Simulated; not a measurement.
# The hydrogen interstitial H_i (bond centre, by O) in Ga2O3 (R-3c) at charge +1, part 2 of 2

Aim: the structure, spin and electronic states of H_i (bond centre, by O) in Ga2O3 (R-3c) with charge +1. The model is a cell of 80 host atoms with 1 H put in.

Plane-wave PAW DFT, PBEsol; relaxation and single points of a defect supercell at fixed charge in a uniform background.

So far: Set-up; Relaxing the atoms, PBEsol.

### 3. Single point on the relaxed structure

Level of this step: plane-wave PAW DFT, PBEsol; single point of a charged defect supercell on the structure relaxed with PBEsol; PAW set soft_1.

Defect states can disperse in a cell of this size, so the energy is taken again at a 2×2×2 shifted mesh, on the relaxed structure. This run also reports how far each state near the gap is spread.

The sampling is now a 2×2×2 shifted mesh.

Input file qp1.point/input.yaml:

```yaml
crystal:
  checkpoint: "../qp1.relax.run"
  host: checkpoint
total_charge: 1
basis:
  ecutwfc: 420
  xc_grid: 2
hamiltonian:
  xc: pbesol
  pseudopotentials: { kind: paw, paw: { folder: soft_1 }, xc_functional: pbe }
kpoints:
  mp_grid: { grid: [2, 2, 2], shift: [0.5, 0.5, 0.5] }
scf:
  occupations: { method: fermi_dirac, width: 0.01 }
  max_iter: 100
output:
  forces: true
  eigenvalues: true
  charged_corrections:
    epsilon: [4.48, 4.48, 4.34]
    static_epsilon: [13.08, 13.08, 18.82]
    defect_position: [0.526396, 0.352188, 0.450605]
  eigenstates: { localisation: true }
  populations: true
  band_densities: [{ bands: [v1, v1] }, { bands: [c1, c1] }]
  write_density: true
  write_potential: true
  volumetric_format: npy
checkpoint:
  read: "../qp1.relax.run"
  write: "../qp1.point.run"
  compress: false
  write_wavefunctions: false
  write_every: 100000
```

Launch:

```sh
$ dft run input.yaml --threads 4 --pin off --max-ram 15073MiB --backend cpu --events-out ev --progress --plain --runs-dir out
```

Numbers of over 12 decimals in the logs are rounded to 6 here.

What it wrote:

```text
[...]
crystal.checkpoint: the structure is that of <dir>, a `relax` run, at its step 15: its result, under pbesol at a charge of 1 e; 81 atoms read, 0 with a starting moment; crystal.structure_sha256 for this input is
[...]
Crystal: 81 atoms, lattice volume = 776.784 Å³
Basis set: ecut = 420 eV, 15215 PW (Γ), exchange–correlation on 144×144×144 points (8 copies of the dense FFT grid, shifted against one another)
Bands: 433, of which v1, the nominal top of the filled ones, is band 352 counted from 1 (351 counted from 0)
Symmetry: 1 space group operations
[...]
k-points: 4 of 8 (time reversal used)
[...]
SCF iter   6: F=-146760.772908 eV  HF=-146760.772908 eV  |F-HF|=1.64e-8  |Δ(HF+E_count)|=   8.33e-7  Δρ=3.02e-6  dr2=8.97e-8  ethr=1.42e-11  ⟨swp⟩=6.8  Hψ=11589  notcnv=0
SCF 1 converged in 6 iterations: F = -146760.772908 eV  dr2 = 8.97e-8
[...]
SCF converged after 6 iterations
Free energy (F): -146760.772908 eV
[...]
Internal energy: -146760.772908 eV  (E = F + TS)
E sigma→0 (E₀):  -146760.772908 eV
Fermi energy:    10.492808 eV
[...]
--- Forces (eV/Å), atoms counted from 1 ---
  atom   1  Ga    -0.00353991    -0.00065139    -0.00274053
  atom   2  Ga    -0.00031481     0.00046468     0.00220468
  [... 12 atoms left out ...]
  atom  15  O     -0.01624290     0.02683639     0.00090504
  [... 3 atoms left out ...]
  atom  19  O      0.01115513     0.02352081     0.00443660
  atom  20  O     -0.03147870     0.00742612    -0.00099808
  [... 8 atoms left out ...]
  atom  29  O      0.01534447     0.02411038     0.00586666
  [... 12 atoms left out ...]
  atom  42  Ga     0.00394652     0.00026321     0.01100087
  [... 4 atoms left out ...]
  atom  47  O     -0.01217493    -0.02614802     0.00593460
  atom  48  O      0.00680686    -0.01115678    -0.02124370
  [... 4 atoms left out ...]
  atom  53  Ga    -0.00072103    -0.01117794     0.00920002
  [... 27 atoms left out ...]
  atom  81  H      0.00270970    -0.00240684     0.00264999
  max |Σ_I F_I| component: 8.88e-6 eV/Å
[...]
F Makov-Payne    = n/a  (the rows are of the electrons' constant alone; dft place-levels tells what screens the charge)
[...]
--- Band table (eV) ---
[...]
[... further k-points left out ...]
--- Löwdin populations: 81 sites ---
  site symbol       q [e]
     0     Ga     11.9776
     1     Ga     11.9645
  [... 12 atoms left out ...]
    14      O      6.6389
  [... 3 atoms left out ...]
    18      O      6.6342
    19      O      6.6451
  [... 8 atoms left out ...]
    28      O      6.6450
  [... 12 atoms left out ...]
    41     Ga     11.9684
  [... 4 atoms left out ...]
    46      O      6.6411
    47      O      6.5789
  [... 4 atoms left out ...]
    52     Ga     11.9633
  [... 27 atoms left out ...]
    80      H      0.6277
  spilling = 0.002455 (of n_electrons = 704.000000)
--- Band densities, each state counted as filled ---
  window                                       electrons  max residual (eV)  cut levels
  bands: [v1, v1]                               2.000000             3.4e-9           0
  bands: [c1, c1]                               2.000000             7.1e-5           0
```

Elapsed: 2.3 min, on 4 threads of Arm Neoverse V1, shared host; peak memory 5.8 GiB; 8.9 min of CPU time.

Under PBEsol at a 2×2×2 shifted mesh the largest force component on this structure is 0.03 eV/Å.

From eigenstates.tsv, first k-point; energies on the run's zero. The participation number counts the atoms that a state is spread over, of 81; bands count from 0.

```
spin  band  energy (eV)  occupation  participation  largest share on  share
both   346        8.751        2.00           37.8               O78   0.06
both   347        8.756        2.00           35.2               O15   0.07
both   348        8.776        2.00           35.4               O17   0.08
both   349        8.795        2.00           32.2               O18   0.08
both   350        8.803        2.00           29.8               O28   0.08
both   351        8.811        2.00           33.7               O35   0.07
both   352       12.099        0.00           80.1              Ga54   0.02
both   353       13.925        0.00           79.6              Ga54   0.02
both   354       14.978        0.00           55.9              Ga53   0.06
both   355       15.020        0.00           66.2              Ga11   0.04
both   356       15.072        0.00           69.8              Ga41   0.03
```

Under PBEsol at the first k-point of a 2×2×2 shifted mesh, the highest filled state is spread over 34 of 81 atoms, and the lowest empty one, 3.29 eV above it, is spread over 80 of 81 atoms.

Löwdin populations of the atoms near the centre, and their excess over far atoms of the same element, which can also hold differences between inequivalent host sites (the log counts sites from 0):

```
atom  distance from the centre (Å)  electrons  excess
 O48                          0.84      6.579  -0.060
 Ga1                          1.15     11.978   0.009
 H81                          1.31      0.628       -
 O15                          2.23      6.639   0.000
 O20                          2.33      6.645   0.006
 O47                          2.34      6.641   0.002
 O29                          2.36      6.645   0.006
Ga53                          2.42     11.963  -0.005
```

Smooth density of the highest filled band in the bc plane at fractional x = 0.526, through the centre, with atoms of O and Ga and H within 0.45 Å of it.

Ten steps, logarithmic in the rise over the least value, from '_' (0.00 × 1e-2 Å⁻³) to '@' (9.49 × 1e-2 Å⁻³), each cell a mean:
```
__________________..::::..____________________....::::..____
____________________________________________________....____
______________________________......________________________
........______________________::----::..______..::....______
..--==--::______....::..______..==****==..____..==++==::____
__::==++==..____..--====::..__..--**##**--..__..==####++::__
__..::====::____..--****++::____::--++==--..__..--**%%**--__
______..::..______::==**++--..____..::::..______..++##**--..
____________________..----::..____..__..__________..--==--..
____....________________....______::..________....____......
______..__________________________....________::--::..______
__________________..__________________________..----::..____
____________________..______________....________..::::..____
______________________________________....________....______
__..________________________....::..________________________
..::--::__________....______..::====--..______::::::..______
..--++++--..____..--==--..____::++####==..____::++**++--____
__::++****--..__..--****--..____--**##**--..__..==%%@@**::__
____::++++==..____::++##++::____..--++++--..__..--##@@##--..
______::----..____..--****==..____::--==--..____::++%%%%++..
____..______________..::==--..____........________::==++++--
__..::::________..............__..::::________....__..::::::
____....______..::::::..__________..::________..--::..______
______________....----::..____________________..::--::..____
```
Columns run along b (10.7 Å), rows up along c (10.7 Å). Atoms in or near the plane, at fractional coordinates: O at (0.12, 0.28), O at (0.12, 0.77), O at (0.62, 0.78), Ga at (0.07, 0.08), O at (0.38, 0.22), Ga at (0.07, 0.58), O at (0.37, 0.71), Ga at (0.57, 0.07), O at (0.87, 0.22), Ga at (0.57, 0.57), O at (0.87, 0.73), H at (0.36, 0.53).

Smooth density of the lowest empty band in the bc plane at fractional x = 0.526, through the centre, with atoms of O and Ga and H within 0.45 Å of it.

Values in units of 1e-2 Å⁻³, 13 rows by 16 columns, each cell a mean:
```
0.2 0.2 0.2 0.2 0.2 0.2 0.2 0.2 0.1 0.2 0.2 0.2 0.2 0.2 0.2 0.2
0.1 0.1 0.1 0.1 0.1 0.4 0.6 0.4 0.1 0.1 0.1 0.1 0.1 0.2 0.5 0.4
0.1 0.8 0.2 0.2 0.1 0.4 0.3 0.4 0.1 0.7 0.2 0.2 0.1 0.5 0.3 0.3
0.3 0.7 0.8 0.1 0.1 2.0 1.9 0.2 0.3 0.6 0.5 0.2 0.2 1.4 2.2 0.2
0.5 0.5 0.3 0.1 0.1 0.2 0.8 0.2 0.5 0.5 0.2 0.1 0.1 0.1 0.4 0.2
0.5 0.2 0.7 0.3 0.1 0.1 0.2 0.2 0.5 0.4 0.5 0.2 0.1 0.0 0.1 0.1
0.2 0.4 0.4 0.3 0.1 0.1 0.1 0.2 0.2 0.3 0.4 0.2 0.1 0.1 0.1 0.1
0.1 0.1 0.1 0.1 0.2 0.2 0.3 0.2 0.1 0.1 0.1 0.1 0.2 0.3 0.3 0.3
0.1 0.1 0.1 0.1 0.1 0.1 0.3 0.3 0.1 0.1 0.1 0.1 0.1 0.1 0.3 0.3
0.1 0.8 0.5 0.2 0.1 1.4 0.9 0.2 0.1 0.7 0.4 0.2 0.1 1.4 1.0 0.2
0.3 0.3 0.2 0.1 0.2 0.6 1.7 0.3 0.4 0.3 0.2 0.1 0.2 0.5 1.6 0.3
0.4 0.2 0.4 0.1 0.1 0.1 0.1 0.1 0.4 0.3 0.4 0.1 0.1 0.1 0.1 0.1
0.3 0.4 0.5 0.2 0.1 0.1 0.1 0.1 0.3 0.4 0.5 0.2 0.1 0.1 0.1 0.1
```
Columns run along b (10.7 Å), rows up along c (10.7 Å). Atoms in or near the plane, at fractional coordinates: O at (0.12, 0.28), O at (0.12, 0.77), O at (0.62, 0.78), Ga at (0.07, 0.08), O at (0.38, 0.22), Ga at (0.07, 0.58), O at (0.37, 0.71), Ga at (0.57, 0.07), O at (0.87, 0.22), Ga at (0.57, 0.57), O at (0.87, 0.73), H at (0.36, 0.53).

Valence density in the bc plane at fractional x = 0.526, through the centre, with atoms of O and Ga and H within 0.45 Å of it. It is the smooth field of the valence electrons, not physical close to the nuclei.

Ten steps, logarithmic in the rise over the least value, from '0' (0 e/Å³) to '9' (13 e/Å³), each cell a mean:
```
000122112343200000122112343200
000001111233310000001111233310
110000000123321110000001123321
233210001112222233210011222222
346542112343211345531113454221
246763223576421246763223677531
234664213588742134664212578752
333443211368763233343211257754
477532111134543356532111113443
379842111122222368852111100112
147852122333211136763223321000
013432123443210012443223432100
000122112344210000122112343200
000001101233310000001111233310
111000000122221110000001123321
233210001222221222210011222222
345532112444211245531113454321
246763223577531246663223577531
234664222578752224664222578752
333343211257764333343211257764
467532111123443356432111113443
369852111101122369842111100112
137753223220000147863223321000
012332223432000012443223432100
```
Columns run along b (10.7 Å), rows up along c (10.7 Å). Atoms in or near the plane, at fractional coordinates: O at (0.12, 0.28), O at (0.12, 0.77), O at (0.62, 0.78), Ga at (0.07, 0.08), O at (0.38, 0.22), Ga at (0.07, 0.58), O at (0.37, 0.71), Ga at (0.57, 0.07), O at (0.87, 0.22), Ga at (0.57, 0.57), O at (0.87, 0.73), H at (0.36, 0.53).

### 4. What came out

```yaml
charge: +1
total_moment: none, the run has no spin polarisation
energy_gained_in_the_first_finished_relaxation_of_this_state_as_set_up: 10.12 eV, from the start as set up
largest_displacement_from_the_places_given_at_the_start: 1.31 Å
neighbours_of_h81: O 1.01, O 1.70, Ga 2.09, Ga 2.21, O 2.29, Ga 2.40 Å
highest_filled_state_at_the_first_k_point: spread over 34 of 81 atoms
lowest_empty_state_at_the_first_k_point: 3.29 eV above it, spread over 80 of 81 atoms
```

**Reading.** At charge +1 the cell relaxes by 10.12 eV from its start (a figure that depends in part on that start) in its first finished relaxation; after the last one (PBEsol) atoms stand up to 1.31 Å from the places given at the start; at the first k-point the highest filled state is spread over 34 of 81 atoms and the lowest empty one lies 3.29 eV above it. The energy fell by 10.119 eV from the randomly displaced start; against the sites as typed, H81 ends farthest off, by 1.31 Å, once the mean shift is taken out. H81 ends 1.31 Å from where it was put, so the defect's name tells the start alone. Limits: PBEsol makes the gap too small and tends to spread out bound carriers.

[Logs are printed without paths, hosts, clocks, repeated set-up lines and the standing remarks that a program may print on its own settings, such as how far it seeks lower states.]

[Hosts, paths, dates, database ids (printed as entryN), source tags and the programs' standing remarks are cut or masked in the printed files.]

[A defect's name tells the site on which it was built; relaxed atoms can leave that site.]

[For some hosts the program warned that the k-mesh of the response run may be too coarse for force constants and the static dielectric constant; such warnings are not shown here.]
